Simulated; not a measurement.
## Y_Al (−1) in a 54-atom cell of AlN (F-43m)

Aim: the structure, spin and electronic states of Y_Al in AlN (F-43m) with charge −1. The model is a cell of 54 host atoms with 1 Al taken out and 1 Y put in.

Calculated with an electronic-structure code; plane-wave PAW DFT, r2SCAN; relaxation and single points of a defect supercell at fixed charge in a uniform background.

## Step 1: Set-up

The cell holds 54 atoms: 26 Al, 27 N and 1 Y. Its edges and angles: a = 9.269 Å, b = 9.269 Å, c = 9.269 Å, α = 60.0°, β = 60.0°, γ = 60.0°. It derives from AlN (space group F-43m). Nearest the centre at fractional (0.333, 0.667, 0.667): Y35 at 0.00 Å, N34 at 1.89 Å, N18 at 1.89 Å, N30 at 1.89 Å, N36 at 1.89 Å, Al23 at 3.09 Å, Al31 at 3.09 Å, Al21 at 3.09 Å. The cell carries charge −1.

As a file:

```xyz
54
Lattice="0.0000 6.5542 6.5542 6.5542 0.0000 6.5542 6.5542 6.5542 0.0000" Properties=species:S:1:pos:R:3 pbc="T T T"
Al    0.0000    0.0000    0.0000
N     1.0924    1.0924    1.0924
Al    2.1847    2.1847    0.0000
N     3.2771    3.2771    1.0924
Al    4.3695    4.3695    0.0000
N     5.4618    5.4618    1.0924
Al    2.1847    0.0000    2.1847
N     3.2771    1.0924    3.2771
Al    4.3695    2.1847    2.1847
N     5.4618    3.2771    3.2771
Al    6.5542    4.3695    2.1847
N     7.6466    5.4618    3.2771
Al    4.3695    0.0000    4.3695
N     5.4618    1.0924    5.4618
Al    6.5542    2.1847    4.3695
N     7.6466    3.2771    5.4618
Al    8.7389    4.3695    4.3695
N     9.8313    5.4618    5.4618
Al    0.0000    2.1847    2.1847
N     1.0924    3.2771    3.2771
Al    2.1847    4.3695    2.1847
N     3.2771    5.4618    3.2771
Al    4.3695    6.5542    2.1847
N     5.4618    7.6466    3.2771
Al    2.1847    2.1847    4.3695
N     3.2771    3.2771    5.4618
Al    4.3695    4.3695    4.3695
N     5.4618    5.4618    5.4618
Al    6.5542    6.5542    4.3695
N     7.6466    7.6466    5.4618
Al    4.3695    2.1847    6.5542
N     5.4618    3.2771    7.6466
Al    6.5542    4.3695    6.5542
N     7.6466    5.4618    7.6466
Y     8.7389    6.5542    6.5542
N     9.8313    7.6466    7.6466
Al    0.0000    4.3695    4.3695
N     1.0924    5.4618    5.4618
Al    2.1847    6.5542    4.3695
N     3.2771    7.6466    5.4618
Al    4.3695    8.7389    4.3695
N     5.4618    9.8313    5.4618
Al    2.1847    4.3695    6.5542
N     3.2771    5.4618    7.6466
Al    4.3695    6.5542    6.5542
N     5.4618    7.6466    7.6466
Al    6.5542    8.7389    6.5542
N     7.6466    9.8313    7.6466
Al    4.3695    4.3695    8.7389
N     5.4618    5.4618    9.8313
Al    6.5542    6.5542    8.7389
N     7.6466    7.6466    9.8313
Al    8.7389    8.7389    8.7389
N     9.8313    9.8313    9.8313
```

Known beforehand: the electronic dielectric constant, 4.64, and the static one, 8.51, computed on the host (DFPT, PBEsol, on the r2SCAN cell), and a cell off the functional's own equilibrium shifts the ionic part.

The cell's shortest repeat is 9.3 Å.

The run is spin-polarised, with the moment locked to 1 μB.

## Step 2: Relaxing the atoms, r2SCAN

Each atom starts 0.05 Å or so off its site in a random direction: a symmetric start keeps its symmetry, and would miss off-centre moves and Jahn–Teller distortions. Forces are taken at one point at (¼, ¼, ¼). The cell holds 1 electron more than the neutral one, with a uniform background that keeps it neutral on the whole. The electron count is odd, so at least one spin is unpaired; this run locks the moment at 1 μB.

qm1_M1.relax/input.yaml

```yaml
crystal:
  lattice:
    - [0.0, 6.55418986, 6.55418986]
    - [6.55418986, 0.0, 6.55418986]
    - [6.55418986, 6.55418986, 0.0]
  atoms:
    - { symbol: Al, position: [0.0, 0.0, 0.0] }
    - { symbol: "N", position: [0.08333333, 0.08333333, 0.08333333] }
    - { symbol: Al, position: [0.0, 0.0, 0.33333333] }
    - { symbol: "N", position: [0.08333333, 0.08333333, 0.41666667] }
    - { symbol: Al, position: [0.0, 0.0, 0.66666667] }
    - { symbol: "N", position: [0.08333333, 0.08333333, 0.75] }
    - { symbol: Al, position: [0.0, 0.33333333, 0.0] }
    - { symbol: "N", position: [0.08333333, 0.41666667, 0.08333333] }
    - { symbol: Al, position: [0.0, 0.33333333, 0.33333333] }
    - { symbol: "N", position: [0.08333333, 0.41666667, 0.41666667] }
    - { symbol: Al, position: [0.0, 0.33333333, 0.66666667] }
    - { symbol: "N", position: [0.08333333, 0.41666667, 0.75] }
    - { symbol: Al, position: [0.0, 0.66666667, 0.0] }
    - { symbol: "N", position: [0.08333333, 0.75, 0.08333333] }
    - { symbol: Al, position: [0.0, 0.66666667, 0.33333333] }
    - { symbol: "N", position: [0.08333333, 0.75, 0.41666667] }
    - { symbol: Al, position: [0.0, 0.66666667, 0.66666667] }
    - { symbol: "N", position: [0.08333333, 0.75, 0.75] }
    - { symbol: Al, position: [0.33333333, 0.0, 0.0] }
    - { symbol: "N", position: [0.41666667, 0.08333333, 0.08333333] }
    - { symbol: Al, position: [0.33333333, 0.0, 0.33333333] }
    - { symbol: "N", position: [0.41666667, 0.08333333, 0.41666667] }
    - { symbol: Al, position: [0.33333333, 0.0, 0.66666667] }
    - { symbol: "N", position: [0.41666667, 0.08333333, 0.75] }
    - { symbol: Al, position: [0.33333333, 0.33333333, 0.0] }
    - { symbol: "N", position: [0.41666667, 0.41666667, 0.08333333] }
    - { symbol: Al, position: [0.33333333, 0.33333333, 0.33333333] }
    - { symbol: "N", position: [0.41666667, 0.41666667, 0.41666667] }
    - { symbol: Al, position: [0.33333333, 0.33333333, 0.66666667] }
    - { symbol: "N", position: [0.41666667, 0.41666667, 0.75] }
    - { symbol: Al, position: [0.33333333, 0.66666667, 0.0] }
    - { symbol: "N", position: [0.41666667, 0.75, 0.08333333] }
    - { symbol: Al, position: [0.33333333, 0.66666667, 0.33333333] }
    - { symbol: "N", position: [0.41666667, 0.75, 0.41666667] }
    - { symbol: "Y", position: [0.33333333, 0.66666667, 0.66666667] }
    - { symbol: "N", position: [0.41666667, 0.75, 0.75] }
    - { symbol: Al, position: [0.66666667, 0.0, 0.0] }
    - { symbol: "N", position: [0.75, 0.08333333, 0.08333333] }
    - { symbol: Al, position: [0.66666667, 0.0, 0.33333333] }
    - { symbol: "N", position: [0.75, 0.08333333, 0.41666667] }
    - { symbol: Al, position: [0.66666667, 0.0, 0.66666667] }
    - { symbol: "N", position: [0.75, 0.08333333, 0.75] }
    - { symbol: Al, position: [0.66666667, 0.33333333, 0.0] }
    - { symbol: "N", position: [0.75, 0.41666667, 0.08333333] }
    - { symbol: Al, position: [0.66666667, 0.33333333, 0.33333333] }
    - { symbol: "N", position: [0.75, 0.41666667, 0.41666667] }
    - { symbol: Al, position: [0.66666667, 0.33333333, 0.66666667] }
    - { symbol: "N", position: [0.75, 0.41666667, 0.75] }
    - { symbol: Al, position: [0.66666667, 0.66666667, 0.0] }
    - { symbol: "N", position: [0.75, 0.75, 0.08333333] }
    - { symbol: Al, position: [0.66666667, 0.66666667, 0.33333333] }
    - { symbol: "N", position: [0.75, 0.75, 0.41666667] }
    - { symbol: Al, position: [0.66666667, 0.66666667, 0.66666667] }
    - { symbol: "N", position: [0.75, 0.75, 0.75] }
  host:
    repeats: [3, 3, 3]
    atoms:
      - { symbol: Al, position: [0.0, 0.0, 0.0] }
      - { symbol: "N", position: [0.25, 0.25, 0.25] }
total_charge: -1
basis:
  ecutwfc: 500
  xc_grid: 2
hamiltonian:
  xc: r2scan
  pseudopotentials: { kind: paw, paw: { folder: soft_1 } }
kpoints:
  mp_grid: { grid: [1, 1, 1], shift: [0.25, 0.25, 0.25] }
magnetization:
  spin_polarized: true
  initial_magnetization: 1
  spin_locking: { lock_magnetization: hard }
scf:
  occupations: { method: fixed }
  max_iter: 60
output:
  forces: true
  charged_corrections:
    epsilon: 4.64
    static_epsilon: 8.51
    defect_position: [0.333333, 0.666667, 0.666667]
relax:
  f_tol: 0.02
  max_steps: 80
  random_displacement: { amplitude: 0.05, seed: 610 }
checkpoint:
  write: "../qm1_M1.relax.run"
  compress: false
  write_wavefunctions: true
  write_every: 100000
```

Run with:

```
> dft run input.yaml --threads 4 --pin off --max-ram 7536MiB --backend cpu --events-out ev --progress --plain --runs-dir out
```

Numbers of over 12 decimals in the logs are rounded to 6 here.

Log:

```text
[... repeated set-up lines and file paths are left out, and long positions are rounded to six places ...]
Warning: This run holds its total moment fixed (magnetization.spin_locking.lock_magnetization: hard) and mixes its density by anderson or broyden (scf.mixing.algorithm, typed or taken by auto). [...]
Engine: dft, aarch64-unknown-linux-gnu
Pseudopotentials: kind: paw
Pseudopotential: Al, paw, valence charge 3, recommended cutoff 500 eV (meta_gga), soft_1/Al.paw
Pseudopotential: N, paw, valence charge 5, recommended cutoff 500 eV (meta_gga), soft_1/N.paw
Pseudopotential: Y, paw, valence charge 11, recommended cutoff 500 eV (meta_gga), soft_1/Y.paw
Functional definition: r2SCAN
  parameter k0 = 0.174
  parameter k1 = 0.065
  parameter a1 = 4.9479
  exchange = r2scan_x(k0 = k0, k1 = k1, a1 = a1)
  correlation = r2scan_c
Crystal: 54 atoms, lattice volume = 563.102 Å³
Basis set: ecut = 500 eV, 14331 PW (Γ), exchange–correlation on 144×144×144 points (8 copies of the dense FFT grid, shifted against one another)
Bands: 167, of which v1, the nominal top of the filled ones, is band 113 counted from 1 (112 counted from 0)
Symmetry: 1 space group operations
k-points: 1
Non-local potential: Al, projectors of the file, l = 0: 2, l = 1: 2, l = 2: 1
Non-local potential: N, projectors of the file, l = 0: 2, l = 1: 2, l = 2: 1
Non-local potential: Y, projectors of the file, l = 0: 3, l = 1: 2, l = 2: 2, l = 3: 1
PAW form: soft (Blöchl's): semilocal exchange-correlation on the pseudo side does not see the compensation charge
PAW frozen core: Al, regenerated for the run's functional (the file was generated under x = pbe(κ = 0.804, μ = 0.219515), c = pbe(β = 0.066725))
PAW frozen core: N, regenerated for the run's functional (the file was generated under x = pbe(κ = 0.804, μ = 0.219515), c = pbe(β = 0.066725))
PAW frozen core: Y, regenerated for the run's functional (the file was generated under x = pbe(κ = 0.804, μ = 0.219515), c = pbe(β = 0.066725))
PAW one-centre angular grid: Al, 302 points (default); XC on 160 Gauss nodes
PAW one-centre angular grid: N, 302 points (default); XC on 160 Gauss nodes
PAW one-centre angular grid: Y, 590 points (default); XC on 160 Gauss nodes
Initial density: superposition of atomic densities (chi_scale 0.1, normalization cell, long waves kept (reshape's long-wave potential 0.16 eV rms))
Starting moments: Σ|m| = 1 μB on 54 of 54 sites
Initial wavefunctions: pseudopotential atomic-orbital guess
Functional: x = r2scan, c = r2scan; τ floored in thin density (d = 2e-4 eV/Å³)
SCF iter   1: F=—  HF=-28396.448833 eV  |F-HF|=—  |Δ(HF+E_count)|=         —  Δρ=6.67e-2 (↑6.63e-2 ↓6.67e-2)  dr2=1.35e2  dr2_τ=3.80e0  dr2_m=1.82e-2  M=1.000 μB ∫|m|=1.003 μB  β_m=1.20  ethr=3.10e-3  ⟨swp⟩=4.0  Hψ=1094  notcnv=0  defer=98
preconditioner: auto → Resta (q_TF=auto, 2.341 Å⁻¹)  ε∞=3.4  [insulator: Δε(μ)=0.357 eV  Ē_g=14.939 eV  n_scr=112 (ndim 8)  ℏωp=23.1 eV  f_vac=0.000  ε∞_Penn≈3.4]
spin=Collinear: Resta preconditioning applied to the charge; magnetization (m = ρ↑ − ρ↓) channel mixes plain (no charge-response kernel on spin).
SCF iter   2: F=—  HF=-28370.602121 eV  |F-HF|=—  |Δ(HF+E_count)|=    2.58e1  Δρ=3.56e-2 (↑3.55e-2 ↓3.56e-2)  dr2=4.08e1  dr2_τ=2.65e-1  dr2_m=2.62e-3  M=1.000 μB ∫|m|=1.095 μB  β_m=1.20  ethr=3.10e-3  ⟨swp⟩=3.0  Hψ=591  notcnv=0  defer=101  κ⁻¹=1.0e0(r=1)
SCF iter   3: F=—  HF=-28364.832846 eV  |F-HF|=—  |Δ(HF+E_count)|=    5.77e0  Δρ=1.78e-2 (↑1.78e-2 ↓1.76e-2)  dr2=4.67e0  dr2_τ=5.02e-2  dr2_m=3.42e-3  M=1.000 μB ∫|m|=1.145 μB  β_m=1.20  ethr=3.10e-3  ⟨swp⟩=3.5  Hψ=666  notcnv=0  defer=100  κ⁻¹=7.0e-2(r=2)
SCF iter   4: F=—  HF=-28365.237643 eV  |F-HF|=—  |Δ(HF+E_count)|=   4.05e-1  Δρ=1.19e-2 (↑1.19e-2 ↓1.18e-2)  dr2=1.60e0  dr2_τ=2.34e-2  dr2_m=1.35e-3  M=1.000 μB ∫|m|=1.157 μB  β_m=1.20  ethr=2.08e-3  ⟨swp⟩=2.5  Hψ=415  notcnv=0  defer=103  κ⁻¹=7.7e-3(r=3)
SCF iter   5: F=—  HF=-28365.357583 eV  |F-HF|=—  |Δ(HF+E_count)|=   1.20e-1  Δρ=2.99e-3 (↑2.91e-3 ↓2.99e-3)  dr2=2.09e-1  dr2_τ=1.70e-3  dr2_m=7.61e-4  M=1.000 μB ∫|m|=1.187 μB  β_m=1.20  ethr=7.10e-4  ⟨swp⟩=2.0  Hψ=360  notcnv=0  defer=104  κ⁻¹=5.7e-4(r=4)
SCF iter   6: F=—  HF=-28365.384720 eV  |F-HF|=—  |Δ(HF+E_count)|=   2.71e-2  Δρ=1.03e-3 (↑1.01e-3 ↓1.03e-3)  dr2=3.04e-2  dr2_τ=3.15e-4  dr2_m=4.27e-4  M=1.000 μB ∫|m|=1.157 μB  β_m=1.20  ethr=9.28e-5  ⟨swp⟩=2.5  Hψ=405  notcnv=0  defer=105  κ⁻¹=1.3e-4(r=5)
SCF iter   7: F=—  HF=-28365.391236 eV  |F-HF|=—  |Δ(HF+E_count)|=   6.52e-3  Δρ=5.42e-4 (↑4.63e-4 ↓5.42e-4)  dr2=6.22e-3  dr2_τ=4.99e-5  dr2_m=1.01e-4  M=1.000 μB ∫|m|=1.157 μB  β_m=1.20  ethr=1.35e-5  ⟨swp⟩=3.0  Hψ=407  notcnv=0  defer=105  κ⁻¹=7.5e-5(r=6)
SCF iter   8: F=—  HF=-28365.392729 eV  |F-HF|=—  |Δ(HF+E_count)|=   1.49e-3  Δρ=2.84e-4 (↑2.84e-4 ↓2.84e-4)  dr2=1.63e-3  dr2_τ=1.51e-5  dr2_m=4.55e-5  M=1.000 μB ∫|m|=1.162 μB  β_m=1.20  ethr=2.77e-6  ⟨swp⟩=2.0  Hψ=501  notcnv=0  defer=105  κ⁻¹=1.7e-5(r=7)
SCF iter   9: F=—  HF=-28365.393270 eV  |F-HF|=—  |Δ(HF+E_count)|=   5.41e-4  Δρ=2.13e-4 (↑2.13e-4 ↓1.92e-4)  dr2=8.83e-4  dr2_τ=7.26e-6  dr2_m=1.24e-5  M=1.000 μB ∫|m|=1.160 μB  β_m=1.20  ethr=7.27e-7  ⟨swp⟩=2.5  Hψ=403  notcnv=0  defer=105  κ⁻¹=2.4e-6(r=8)
[...]
relax step   6: F+E_penalty+E_count = -28371.34075552 eV  Δ(F+E_penalty+E_count) = -2.100e-3 eV  max|allowed force component| = 1.735e-2 eV/Å  Δτ_max = 0.0083 Å  (8 SCF iters, accepted)
[...]
relax step   7: F+E_penalty+E_count = -28371.34092761 eV  Δ(F+E_penalty+E_count) = -1.721e-4 eV  max|allowed force component| = 7.779e-3 eV/Å  Δτ_max = 0.0022 Å  (7 SCF iters, accepted)
NSCF: frozen V_eff on 1 k-points
the band table was solved once a step of the walk had ended and its energy, with any forces and stress, was formed, with the checks that follow a solve (1940 applications of the Hamiltonian). They found nothing against the state; [...]
iter 1 solved again at ethr=2.32e-12 eV; its pass at ethr=3.10e-3 eV (dr2=5.23e-9 eV) is discarded
SCF iter   1: F=—  HF=-28371.340928 eV  |F-HF|=—  |Δ(HF+E_count)|=         —  Δρ=6.85e-7 (↑6.53e-7 ↓6.85e-7)  dr2=5.20e-9  dr2_τ=8.40e-11  dr2_m=1.18e-10  M=1.000 μB ∫|m|=1.094 μB  β_m=1.20  ethr=2.32e-12  ⟨swp⟩=1.0  Hψ=934  notcnv=0
SCF iter   2: F=-28371.340928 eV  HF=-28371.340928 eV  |F-HF|=2.21e-9  |Δ(HF+E_count)|=   2.19e-9  Δρ=4.89e-7 (↑4.87e-7 ↓4.89e-7)  dr2=2.89e-9  dr2_τ=3.90e-11  dr2_m=6.15e-12  M=1.000 μB ∫|m|=1.094 μB  ethr=2.31e-12  ⟨swp⟩=2.0  Hψ=567  notcnv=0
SCF 8 converged in 2 iterations: F = -28371.340928 eV  dr2 = 2.89e-9
NSCF: frozen V_eff on 1 k-points
the band table was solved once a step of the walk had ended and its energy, with any forces and stress, was formed, with the checks that follow a solve (1289 applications of the Hamiltonian). They found nothing against the state; [...]
SCF converged after 2 iterations
Stability not checked: this state was not tested for a lower state beside it, because the mixer in use, unlike msr1, does not test its closes by its own steps (another_mixer; see scf.mixing.algorithm and scf.lower_state_search)
Magnetization: 1.0000 μB (113.0000 up, 112.0000 down)
Absolute magnetization: 1.0953 μB (∫|ρ↑−ρ↓|, with the PAW one-centre terms)
Spin contamination: 0.0039 ħ² per cell (⟨S²⟩ above its minimum at these occupations)
Per-site moments (μB) at R_I (Å): [(0.000196693, 0.779571), (0.00464193, 0.782381), (0.00039948, 0.780157), [... 51 left out ...]
Free energy (F): -28371.340928 eV
Harris-Foulkes:  -28371.340928 eV  (|F-HF|=2.21e-9)
Internal energy: -28371.340928 eV  (E = F + TS)
E sigma→0 (E₀):  -28371.340928 eV
Fermi energy:    11.062375 (↑ 11.062375, ↓ 7.477431) eV
--- Per-component energies (eV) ---
  E_band       = 271.379265
  E_kinetic    = 4601.321949
  E_local      = -6306.609425  (includes V_loc(G=0)·N_el)
  E_nonlocal   = 1199.372202
  E_hartree    = 2350.652805
  E_xc         = -2756.696748
  E_vxc        = -3406.492885  (∫ρ·V_xc dr)
  E_paw        = -18695.779171  (= ΣΔE_a)
  E_vpaw       = -699.536093  (= ΣTr[D̂ρ^β])
  E_aug_tail   = -0.000181  (compensation charges beyond the density's cutoff)
  E_vtau       = 182.018259  (kinetic-family band-sum trace: ∫τ·v_τ [+ j·A + Jᵃ·Aᵃ] dr)
  E_ewald      = -8761.087348
  E_core_change = -2.515013  (= ΣΔE_core)
  E_smearing   = -0.000000  (= −TS)
  E_closure    = 0.000000  (closes the sum)
  E_deformation_potential = -17.699891  (in the stress; not in F)
  Σ components = -28371.340928   (vs F -28371.340928, Δ=0.00e0)
--- Forces (eV/Å), atoms counted from 1 ---
  atom   1  Al     0.00008661    -0.00167073     0.00037883
  atom   2  N      0.00037154    -0.00182434    -0.00230402
  [... 2 atoms left out ...]
  atom   5  Al    -0.00124566     0.00186769     0.00037975
  [... 12 atoms left out ...]
  atom  18  N      0.00439555    -0.00048939     0.00086368
  [... 4 atoms left out ...]
  atom  23  Al    -0.00118285     0.00021852    -0.00115466
  [... 1 atom left out ...]
  atom  25  Al     0.00194536     0.00332175    -0.00106679
  [... 4 atoms left out ...]
  atom  30  N     -0.00238937     0.00314624     0.00374882
  atom  31  Al     0.00147762    -0.00045638    -0.00120692
  [... 2 atoms left out ...]
  atom  34  N     -0.00128819     0.00273708     0.00235543
  atom  35  Y      0.00347539    -0.00448318    -0.00798514
  atom  36  N     -0.00175658     0.00289508     0.00174272
  [... 16 atoms left out ...]
  atom  53  Al     0.00282111    -0.00078388     0.00016277
  [... 1 atom left out ...]
  max |Σ_I F_I| component: 1.12e-2 eV/Å
--- Charged-cell corrections in eV (Makov–Payne, q = -1.000 e, ε = 8.510) ---
  F (periodic)     = -28371.340928  (uncorrected; the corrections below are reported, never added to it)
  E_corr1          = +0.295917  (monopole, q²α_M/2εL)
  F Makov-Payne    = -28371.045011  (F + E_corr1; no measured alignment; for a localised charge, not one spread in a band: unchecked)
  no potential alignment in this run, which stands beside a crystal: run the host's input off dft write-host-input, and read the two finished runs by dft place-levels (neither reads a slab, a wire or a sheet, whose cell leaves a vacuum)
--- Band table (eV) ---
  k-point 0 ↑: bands = ["-32.8588", "-12.9019", "-12.8979", "-12.7468", [... 159 left out ...] "18.5622", "18.6130", "18.8254", "18.9606"]
  k-point 0 ↓: bands = ["-32.7949", "-12.8641", "-12.8481", "-12.6179", [... 159 left out ...] "18.5854", "18.6321", "18.8755", "19.0933"]
--- Relaxed structure (7 steps of the walk, 7 accepted, 0 SCFs on fresh bases) ---
  F+E_penalty+E_count = -28371.34092761 eV   max|allowed force component| = 7.779e-3 eV/Å
  atoms:
    - { symbol: Al, position: [-9.792754796195092e-5, -0.001061, -0.001378] }
    - { symbol: N, position: [0.083557, 0.082842, 0.082509] }
    [... 2 atoms left out ...]
    - { symbol: Al, position: [-0.009391, 0.004551, 0.667874] }
    [... 12 atoms left out ...]
    - { symbol: N, position: [0.045173, 0.762170, 0.761833] }
    [... 4 atoms left out ...]
    - { symbol: Al, position: [0.334056, 0.002732, 0.667059] }
    [... 1 atom left out ...]
    - { symbol: Al, position: [0.333973, 0.326948, 0.003182] }
    [... 4 atoms left out ...]
    - { symbol: N, position: [0.423545, 0.382664, 0.763300] }
    - { symbol: Al, position: [0.334086, 0.667420, 0.002316] }
    [... 2 atoms left out ...]
    - { symbol: N, position: [0.423612, 0.763698, 0.382173] }
    - { symbol: Y, position: [0.334575, 0.665010, 0.664493] }
    - { symbol: N, position: [0.422689, 0.762645, 0.762237] }
    [... 16 atoms left out ...]
    - { symbol: Al, position: [0.665289, 0.662336, 0.661978] }
    [... 1 atom left out ...]
```

Wall time 2.7 min (4 threads of Arm Neoverse V1, shared host); peak memory 1.9 GiB; 10 min of CPU time.

Step by step:

```
step  energy less that of the first step (eV)  largest force component (eV/Å)
   1                                   0.0000                          6.7131
   2                                  -4.8269                          1.9564
   3                                  -5.8263                          0.6759
   4                                  -5.9317                          0.1914
   5                                  -5.9451                          0.0616
   6                                  -5.9472                          0.0173
   7                                  -5.9474                          0.0078
```

The atoms that moved most (Å, from the sites as typed, ahead of the random displacement, the mean shift of all atoms taken out):

```
atom      dx      dy      dz  length
 N18   0.165  -0.166  -0.166   0.287
 N34  -0.129  -0.174   0.140   0.257
 N30  -0.128   0.139  -0.173   0.257
 N36   0.171   0.126   0.127   0.247
Al17   0.024  -0.049  -0.049   0.074
 Al5   0.045  -0.047  -0.027   0.071
Al13   0.045  -0.027  -0.047   0.071
Al53  -0.052  -0.033  -0.033   0.070
```

The largest force component ends at 0.0078 eV/Å, within the tolerance of 0.02 eV/Å. The energy fell by 5.95 eV, counted from the randomly displaced start.

Neighbours of Y35 at the end:

```
atom  distance (Å)
 N34         2.137
 N30         2.137
 N36         2.146
 N18         2.190
Al51         3.037
Al47         3.037
Al53         3.042
Al33         3.123
Al29         3.123
Al21         3.135
Al25         3.136
Al23         3.140
Al31         3.140
Al17         3.161
 Al5         3.168
Al13         3.168
```

(Part 1 of 2 ends here.)

[Logs are printed without paths, hosts, clocks, repeated set-up lines and the standing remarks that a program may print on its own settings, such as how far it seeks lower states.]

[Hosts, paths, dates, database ids (printed as entryN), source tags and the programs' standing remarks are cut or masked in the printed files.]

[A defect's name tells the site on which it was built; relaxed atoms can leave that site.]

[For some hosts the program warned that the k-mesh of the response run may be too coarse for force constants and the static dielectric constant; such warnings are not shown here.]
